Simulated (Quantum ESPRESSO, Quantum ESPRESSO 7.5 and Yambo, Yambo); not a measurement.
## Mg2Ge (Fm-3m): G0W0 with Yambo, start to end

How does a plane-wave GW calculation on Mg2Ge (Fm-3m) run from the first input to the gap?

Calculated with Quantum ESPRESSO 7.5 and Yambo 5.3.0; PBE and many-body steps on it, plane waves.

The database entry behind the starting cell differs from later determinations by our own check (0.1 to 0.3 % short, probably kX units), so it need not match the best structure at ambient conditions.

## 1. Set-up

Symmetry: Fm-3m, No. 225, cubic system. Conventional cell: a = 6.378 Å, b = 6.378 Å, c = 6.378 Å, α = 90.00°, β = 90.00°, γ = 90.00°. Nearest to Mg lie 4 Ge at 2.76 Å. Nearest to Ge lie 8 Mg at 2.76 Å. Farther neighbours are not listed.

The cell and positions come from the Crystallography Open Database and are kept as given unless a step says otherwise.

## 2. Ground state

This step: Quantum ESPRESSO 7.5; DFT, PBE, plane waves, norm-conserving pseudopotentials.

The ground-state density comes first.

File pw.in:

```
&control
  calculation = 'scf'
  prefix = 'x'
  outdir = 'o'
  pseudo_dir = 'pseudo'
/
&system
  ibrav = 0
  nat = 3
  ntyp = 2
  ecutwfc = 116.0
  nbnd = 26
  force_symmorphic = .true.
/
&electrons
  conv_thr = 1e-10
  electron_maxstep = 80
  mixing_beta = 0.5
/
ATOMIC_SPECIES
  Mg 24.305 Mg.upf
  Ge 72.63 Ge.upf
CELL_PARAMETERS angstrom
  0.0000000000 3.1890000000 3.1890000000
  3.1890000000 0.0000000000 3.1890000000
  3.1890000000 3.1890000000 -0.0000000000
ATOMIC_POSITIONS crystal
  Mg 0.2500000000 0.2500000000 0.2500000000
  Mg 0.7500000000 0.7500000000 0.7500000000
  Ge 0.0000000000 0.0000000000 0.0000000000
K_POINTS automatic
  6 6 6 0 0 0
```

Run with:

```sh
> OMP_NUM_THREADS=1 mpirun -n 4 pw.x -nk 4 -in pw.in > pw.out
```

Output:

```text
Program PWSCF v.7.5 starts

     This program is part of the open-source Quantum ESPRESSO suite
     for quantum simulation of materials; please cite
         "P. Giannozzi et al., J. Phys.:Condens. Matter 21 395502 (2009);
         "P. Giannozzi et al., J. Phys.:Condens. Matter 29 465901 (2017);
         "P. Giannozzi et al., J. Chem. Phys. 152 154105 (2020);
     in publications or presentations arising from this work. More details at
     Message from routine setup:
     using ibrav=0 with symmetry is DISCOURAGED, use correct ibrav instead

     G-vector sticks info

     bravais-lattice index     =            0
     lattice parameter (alat)  =       8.5225  a.u.
     unit-cell volume          =     437.7137 (a.u.)^3
     number of atoms/cell      =            3
     number of atomic types    =            2
     number of electrons       =        42.00
     number of Kohn-Sham states=           26
     kinetic-energy cutoff     =     116.0000  Ry
     charge density cutoff     =     464.0000  Ry
     scf convergence threshold =      1.0E-10
     mixing beta               =       0.5000
     number of iterations used =            8  plain     mixing
     Exchange-correlation= PBE
                           (   1   4   3   4   0   0   0)

     celldm(1)=   8.522527  celldm(2)=   0.000000  celldm(3)=   0.000000
     celldm(4)=   0.000000  celldm(5)=   0.000000  celldm(6)=   0.000000

     crystal axes: (cart. coord. in units of alat)
               a(1) = (   0.000000   0.707107   0.707107 )
               a(2) = (   0.707107   0.000000   0.707107 )
               a(3) = (   0.707107   0.707107  -0.000000 )

     reciprocal axes: (cart. coord. in units 2 pi/alat)
               b(1) = ( -0.707107  0.707107  0.707107 )
               b(2) = (  0.707107 -0.707107  0.707107 )
               b(3) = (  0.707107  0.707107 -0.707107 )
     Pseudo is Norm-conserving, Zval = 10.0
     Generated using ONCVPSP code by D. R. Hamann
     Using radial grid of 1510 points,  4 beta functions with:
     Pseudo is Norm-conserving + core correction, Zval = 22.0
     Generated using ONCVPSP code by D. R. Hamann
     Using radial grid of 1560 points,  6 beta functions with:
     Mg               10.00    24.30500     Mg( 1.00)
     Ge               22.00    72.63000     Ge( 1.00)

     48 Sym. Ops., with inversion, found

   Cartesian axes

     site n.     atom                  positions (alat units)
         1        Mg     tau(   1) = (   0.3535534   0.3535534   0.3535534  )
         2        Mg     tau(   2) = (   1.0606602   1.0606602   1.0606602  )
         3        Ge     tau(   3) = (   0.0000000   0.0000000   0.0000000  )

     number of k points=    16
                       cart. coord. in units 2pi/alat
        k(    1) = (   0.0000000   0.0000000   0.0000000), wk =   0.0092593
        k(    2) = (   0.1178511   0.1178511  -0.1178511), wk =   0.0740741
        k(    3) = (   0.2357023   0.2357023  -0.2357023), wk =   0.0740741
        k(    4) = (  -0.3535534  -0.3535534   0.3535534), wk =   0.0370370
        k(    5) = (   0.2357023   0.0000000  -0.0000000), wk =   0.0555556
        k(    6) = (   0.3535534   0.1178511  -0.1178511), wk =   0.2222222
        k(    7) = (  -0.2357023  -0.4714045   0.4714045), wk =   0.2222222
        k(    8) = (  -0.1178511  -0.3535534   0.3535534), wk =   0.2222222
        k(    9) = (   0.0000000  -0.2357023   0.2357023), wk =   0.1111111
        k(   10) = (   0.4714045   0.0000000  -0.0000000), wk =   0.0555556
     [... 4 further rows ...]
        k(   15) = (  -0.1178511  -0.3535534   0.5892557), wk =   0.2222222
        k(   16) = (  -0.7071068   0.2357023   0.0000000), wk =   0.1111111

     Dense  grid:    74129 G-vectors     FFT dimensions: (  60,  60,  60)

     Initial potential from superposition of free atoms

     starting charge      41.9976, renormalised to      42.0000
     Starting wfcs are   23 randomized atomic wfcs +    3 random wfcs

     per-process dynamical memory:    59.2 Mb

     Self-consistent Calculation

     iteration #  1     ecut=   116.00 Ry     beta= 0.50

     Threshold (ethr) on eigenvalues was too large:
     Diagonalizing with lowered threshold

     total energy              =    -796.91517570 Ry
     estimated scf accuracy    <       0.11706956 Ry

     iteration #  2     ecut=   116.00 Ry     beta= 0.50

     total energy              =    -796.93221540 Ry
     estimated scf accuracy    <       0.00670812 Ry

     iteration #  3     ecut=   116.00 Ry     beta= 0.50

     total energy              =    -796.93277410 Ry
     estimated scf accuracy    <       0.00112700 Ry

     iteration #  4     ecut=   116.00 Ry     beta= 0.50

     total energy              =    -796.93281305 Ry
     estimated scf accuracy    <       0.00008416 Ry

     iteration #  5     ecut=   116.00 Ry     beta= 0.50

     total energy              =    -796.93281725 Ry
     estimated scf accuracy    <       0.00000190 Ry

     iteration #  6     ecut=   116.00 Ry     beta= 0.50

     total energy              =    -796.93281765 Ry
     estimated scf accuracy    <       0.00000093 Ry

     iteration #  7     ecut=   116.00 Ry     beta= 0.50

     total energy              =    -796.93281782 Ry
     estimated scf accuracy    <          3.1E-09 Ry

     iteration #  8     ecut=   116.00 Ry     beta= 0.50

     total energy              =    -796.93281782 Ry
     estimated scf accuracy    <          5.4E-10 Ry

     iteration #  9     ecut=   116.00 Ry     beta= 0.50

     End of self-consistent calculation

          k = 0.0000 0.0000 0.0000 (  9257 PWs)   bands (ev):

  -155.2770-102.4054-102.4054-102.4054 -68.6299 -68.6270 -35.4076 -35.4076
   -35.4076 -35.3938 -35.3938 -35.3938 -16.1336 -16.1336 -16.1336 -16.1155
   -16.1155  -2.2447   7.5212   7.5212   7.5212   8.5667  10.3316  10.3316
    10.3316  13.6739

          k = 0.1179 0.1179-0.1179 (  9270 PWs)   bands (ev):

  -155.2770-102.4054-102.4054-102.4054 -68.6297 -68.6272 -35.4067 -35.4066
   -35.4066 -35.3948 -35.3947 -35.3947 -16.1336 -16.1333 -16.1333 -16.1154
   -16.1154  -2.0155   5.5982   7.2666   7.2666   9.1370  10.7413  10.7413
    11.2789  12.6545

          k = 0.2357 0.2357-0.2357 (  9222 PWs)   bands (ev):

  -155.2770-102.4054-102.4054-102.4054 -68.6292 -68.6278 -35.4044 -35.4042
   -35.4042 -35.3976 -35.3973 -35.3973 -16.1336 -16.1328 -16.1328 -16.1153
   -16.1153  -1.4263   3.5768   6.9150   6.9150   8.7109  10.5504  10.5504
    12.6183  13.5621

          k =-0.3536-0.3536 0.3536 (  9264 PWs)   bands (ev):

     [... further k-points ...]

     highest occupied, lowest unoccupied level (ev):     7.5212    7.6559

!    total energy              =    -796.93281782 Ry
     estimated scf accuracy    <          2.1E-11 Ry

     The total energy is the sum of the following terms:
     one-electron contribution =    -720.71129743 Ry
     hartree contribution      =     347.47108677 Ry
     xc contribution           =     -86.86310765 Ry
     ewald contribution        =    -336.82949950 Ry

     convergence has been achieved in   9 iterations

     XML data file, charge density, pseudopotentials, collected wavefunctions

=------------------------------------------------------------------------------=
   JOB DONE.
=------------------------------------------------------------------------------=
```

The job ended after 17 s (4 MPI ranks of Arm Neoverse V1, shared host; peak memory 0.45 GiB; 66 s of CPU time).

Numbers from this step:

```yaml
total_energy: -10842.8234 eV
gap: 0.1347 eV
k_of_the_valence_top: 0, 0, 0
k_of_the_conduction_bottom: 0, -0.5, -0.5
least_direct_gap: 1.045 eV
```

The gap is indirect, with the least direct gap 0.91 eV higher.

## 3. Bands along the symmetry lines

The cheap functional maps the bands first; the places of the edges decide which points the dearer methods must see.

File pw.in:

```
&control
  calculation = 'bands'
  prefix = 'x'
  outdir = 'o'
  pseudo_dir = 'pseudo'
/
&system
  ibrav = 0
  nat = 3
  ntyp = 2
  ecutwfc = 116.0
  nbnd = 27
  force_symmorphic = .true.
/
&electrons
  conv_thr = 1e-9
  electron_maxstep = 80
  diago_full_acc = .true.
  diago_thr_init = 5e-6
/
ATOMIC_SPECIES
  Mg 24.305 Mg.upf
  Ge 72.63 Ge.upf
CELL_PARAMETERS angstrom
  0.0000000000 3.1890000000 3.1890000000
  3.1890000000 0.0000000000 3.1890000000
  3.1890000000 3.1890000000 -0.0000000000
ATOMIC_POSITIONS crystal
  Mg 0.2500000000 0.2500000000 0.2500000000
  Mg 0.7500000000 0.7500000000 0.7500000000
  Ge 0.0000000000 0.0000000000 0.0000000000
K_POINTS crystal
  50
  0.00000000 0.00000000 0.00000000 1
  0.06250000 0.00000000 0.06250000 1
  0.12500000 0.00000000 0.12500000 1
  0.18750000 0.00000000 0.18750000 1
  0.25000000 0.00000000 0.25000000 1
  0.31250000 0.00000000 0.31250000 1
  0.37500000 0.00000000 0.37500000 1
  0.43750000 0.00000000 0.43750000 1
  0.50000000 0.00000000 0.50000000 1
  0.51562500 0.03125000 0.51562500 1
  0.53125000 0.06250000 0.53125000 1
  0.54687500 0.09375000 0.54687500 1
  0.56250000 0.12500000 0.56250000 1
  0.57812500 0.15625000 0.57812500 1
  0.59375000 0.18750000 0.59375000 1
  0.60937500 0.21875000 0.60937500 1
  0.62500000 0.25000000 0.62500000 1
  0.37500000 0.37500000 0.75000000 1
  0.32812500 0.32812500 0.65625000 1
  0.28125000 0.28125000 0.56250000 1
  0.23437500 0.23437500 0.46875000 1
  0.18750000 0.18750000 0.37500000 1
  0.14062500 0.14062500 0.28125000 1
  0.09375000 0.09375000 0.18750000 1
  0.04687500 0.04687500 0.09375000 1
  0.00000000 0.00000000 0.00000000 1
  0.06250000 0.06250000 0.06250000 1
  0.12500000 0.12500000 0.12500000 1
  0.18750000 0.18750000 0.18750000 1
  0.25000000 0.25000000 0.25000000 1
  0.31250000 0.31250000 0.31250000 1
  0.37500000 0.37500000 0.37500000 1
  0.43750000 0.43750000 0.43750000 1
  0.50000000 0.50000000 0.50000000 1
  0.50000000 0.46875000 0.53125000 1
  0.50000000 0.43750000 0.56250000 1
  0.50000000 0.40625000 0.59375000 1
  0.50000000 0.37500000 0.62500000 1
  0.50000000 0.34375000 0.65625000 1
  0.50000000 0.31250000 0.68750000 1
  0.50000000 0.28125000 0.71875000 1
  0.50000000 0.25000000 0.75000000 1
  0.50000000 0.21875000 0.71875000 1
  0.50000000 0.18750000 0.68750000 1
  0.50000000 0.15625000 0.65625000 1
  0.50000000 0.12500000 0.62500000 1
  0.50000000 0.09375000 0.59375000 1
  0.50000000 0.06250000 0.56250000 1
  0.50000000 0.03125000 0.53125000 1
  0.50000000 0.00000000 0.50000000 1
```

Output:

```text
[banner, memory and clock lines left out]
Program PWSCF v.7.5 starts

     Atomic positions and unit cell read from directory:
     o/x.save/

     Message from routine setup:
     using ibrav=0 with symmetry is DISCOURAGED, use correct ibrav instead

     G-vector sticks info

     bravais-lattice index     =            0
     lattice parameter (alat)  =       8.5225  a.u.
     unit-cell volume          =     437.7137 (a.u.)^3
     number of atoms/cell      =            3
     number of atomic types    =            2
     number of electrons       =        42.00
     number of Kohn-Sham states=           27
     kinetic-energy cutoff     =     116.0000  Ry
     charge density cutoff     =     464.0000  Ry
     Exchange-correlation= PBE
                           (   1   4   3   4   0   0   0)

     celldm(1)=   8.522527  celldm(2)=   0.000000  celldm(3)=   0.000000
     celldm(4)=   0.000000  celldm(5)=   0.000000  celldm(6)=   0.000000

     crystal axes: (cart. coord. in units of alat)
               a(1) = (   0.000000   0.707107   0.707107 )
               a(2) = (   0.707107   0.000000   0.707107 )
               a(3) = (   0.707107   0.707107  -0.000000 )

     reciprocal axes: (cart. coord. in units 2 pi/alat)
               b(1) = ( -0.707107  0.707107  0.707107 )
               b(2) = (  0.707107 -0.707107  0.707107 )
               b(3) = (  0.707107  0.707107 -0.707107 )
     Pseudo is Norm-conserving, Zval = 10.0
     Generated using ONCVPSP code by D. R. Hamann
     Using radial grid of 1510 points,  4 beta functions with:
     Pseudo is Norm-conserving + core correction, Zval = 22.0
     Generated using ONCVPSP code by D. R. Hamann
     Using radial grid of 1560 points,  6 beta functions with:
     Mg               10.00    24.30500     Mg( 1.00)
     Ge               22.00    72.63000     Ge( 1.00)

     48 Sym. Ops., with inversion, found

   Cartesian axes

     site n.     atom                  positions (alat units)
         1        Mg     tau(   1) = (   0.3535534   0.3535534   0.3535534  )
         2        Mg     tau(   2) = (   1.0606602   1.0606602   1.0606602  )
         3        Ge     tau(   3) = (   0.0000000   0.0000000   0.0000000  )

     number of k points=    50
                       cart. coord. in units 2pi/alat
        k(    1) = (   0.0000000   0.0000000   0.0000000), wk =   0.0400000
        k(    2) = (   0.0000000   0.0883883   0.0000000), wk =   0.0400000
        k(    3) = (   0.0000000   0.1767767   0.0000000), wk =   0.0400000
[...]
[... 38 further rows ...]
        k(   49) = (   0.0441942   0.7071068   0.0000000), wk =   0.0400000
        k(   50) = (   0.0000000   0.7071068   0.0000000), wk =   0.0400000

     Dense  grid:    74129 G-vectors     FFT dimensions: (  60,  60,  60)

     The potential is recalculated from file :
     o/x.save/charge-density

     Starting wfcs are   23 randomized atomic wfcs +    4 random wfcs

     Band Structure Calculation

     End of band structure calculation

          k = 0.0000 0.0000 0.0000 (  9257 PWs)   bands (ev):

  -155.2769-102.4054-102.4054-102.4054 -68.6299 -68.6270 -35.4075 -35.4075
   -35.4075 -35.3938 -35.3938 -35.3938 -16.1335 -16.1335 -16.1335 -16.1154
   -16.1154  -2.2447   7.5212   7.5212   7.5212   8.5667  10.3316  10.3316
    10.3316  13.6507  13.6739

          k = 0.0000 0.0884 0.0000 (  9297 PWs)   bands (ev):

  -155.2769-102.4054-102.4054-102.4054 -68.6299 -68.6271 -35.4076 -35.4076
   -35.4069 -35.3944 -35.3937 -35.3937 -16.1336 -16.1335 -16.1335 -16.1155
[...]
10.5582  12.8508  13.7049

          k = 0.0000 0.1768 0.0000 (  9265 PWs)   bands (ev):

  -155.2769-102.4054-102.4054-102.4054 -68.6298 -68.6272 -35.4078 -35.4078
[...]
11.1200  11.8915  13.8673

          k = 0.0000 0.2652-0.0000 (  9245 PWs)   bands (ev):

[...]
k =-0.0000 0.4419 0.0000 (  9229 PWs)   bands (ev):

[...]
k = 0.0000 0.5303-0.0000 (  9244 PWs)   bands (ev):

[...]
k =-0.0000 0.6187 0.0000 (  9236 PWs)   bands (ev):

[...]
k = 0.5303 0.5303-0.0000 (  9214 PWs)   bands (ev):

[...]
k = 0.1326 0.7071-0.0000 (  9222 PWs)   bands (ev):

[...]
k = 0.0884 0.7071-0.0000 (  9222 PWs)   bands (ev):

[...]
k = 0.0442 0.7071 0.0000 (  9228 PWs)   bands (ev):

  -155.2769-102.4054-102.4054-102.4054 -68.6289 -68.6280 -35.4111 -35.4092
[...]
15.4546  15.9431  16.4983

          k = 0.0000 0.7071 0.0000 (  9272 PWs)   bands (ev):

  -155.2769-102.4054-102.4054-102.4054 -68.6289 -68.6280 -35.4111 -35.4092
   -35.4092 -35.3924 -35.3924 -35.3910 -16.1350 -16.1314 -16.1314 -16.1162
   -16.1143  -0.5375   2.9739   5.4995   5.4995   7.6559   8.0643  15.4447
    15.4447  16.4434  16.5541

     XML data file, pseudopotentials, collected wavefunctions
```

Run time: 12 s. Hardware: 4 MPI ranks; peak memory 0.35 GiB.

Numbers from this step:

```yaml
gap: 0.1347 eV
k_of_the_valence_top: 0, 0, 0
k_of_the_conduction_bottom: 0.5, 0, 0.5
least_direct_gap: 1.045 eV
```

The gap is 0.135 eV, as in the run before at this level.

Electronic bands along the path, in eV, zero at the top of the highest filled band:

```tsv
point	band 18	band 19	band 20	band 21	band 22	band 23	band 24	band 25
Γ	-9.77	0.00	0.00	0.00	1.05	2.81	2.81	2.81
halfway	-9.10	-2.73	-1.30	-1.30	1.37	1.74	5.12	5.12
X	-8.06	-4.55	-2.02	-2.02	0.13	0.54	7.92	7.92
halfway	-8.05	-4.44	-2.67	-1.94	0.38	1.35	7.19	7.23
U	-8.08	-4.11	-3.52	-1.69	0.70	3.13	6.06	6.10
jump to K	-8.08	-4.11	-3.52	-1.69	0.70	3.13	6.06	6.10
halfway	-9.04	-3.17	-2.01	-0.40	2.28	3.61	3.67	3.70
Γ	-9.77	0.00	0.00	0.00	1.05	2.81	2.81	2.81
halfway	-9.27	-3.01	-0.45	-0.45	1.40	3.25	3.25	4.78
L	-8.52	-4.87	-0.74	-0.74	1.01	2.75	2.75	4.84
halfway	-8.30	-4.48	-2.61	-1.52	2.26	2.37	4.73	5.33
W	-8.03	-3.69	-3.69	-2.72	2.78	3.73	3.78	3.78
halfway	-8.04	-4.33	-2.73	-2.43	1.13	1.64	5.87	6.34
X	-8.06	-4.55	-2.02	-2.02	0.13	0.54	7.92	7.92
```

The electronic bands as a text plot (rows in eV, shown from -8.0 to 4.1 only):

```
    3.9 |                     +++++++      +         +   +++
    3.4 |  ++             +      ++      ++++       +    + +
    2.8 |++              +         ++++++++  +++++++   ++++ +
    2.3 |  +++                  +++                 +++++  +
    1.8 |    +++        +     ++   ++    ++         ++      ++
    1.3 | +   ++       +    ++       +  +  +++++  ++         ++
    0.8 |+      +++++ +  +++          ++        ++            +++
    0.3 |         +++++++                                      ++
   -0.2 |**                     ************
   -0.7 | ****                **   ***  *   ********
   -1.2 |  ** **           ***   **      **       ****
   -1.7 |       ***    ****        **               * **
   -2.2 |    *     ****         *          *         *  *    ****
   -2.7 |     **       **     ** **                   *  ******
   -3.2 |       **       *  **  *           *          **   *
   -3.7 |                 ******             **          ***
   -4.2 |         ***  ****                    *       **   ***
   -4.7 |            **                         *******        **
   -5.2 |
   -5.7 |
   -6.2 |
   -6.7 |
   -7.2 |
   -7.7 |
         Γ           X  U|K            Γ         L        W     X
```

(Part 1 of 3 ends here.)

[Paths, hosts, dates, memory and timing lines, banners, echoed tables and standing remarks are left out of the program output.]

[Logs are printed without paths, hosts, clocks, repeated set-up lines and the standing remarks that a program may print on its own settings, such as how far it seeks lower states.]

[Runs of the session that timed out or met a known fault of the program may be left out.]

[Hosts, paths, dates, database ids (printed as entryN), source tags and the programs' standing remarks are cut or masked in the printed files.]
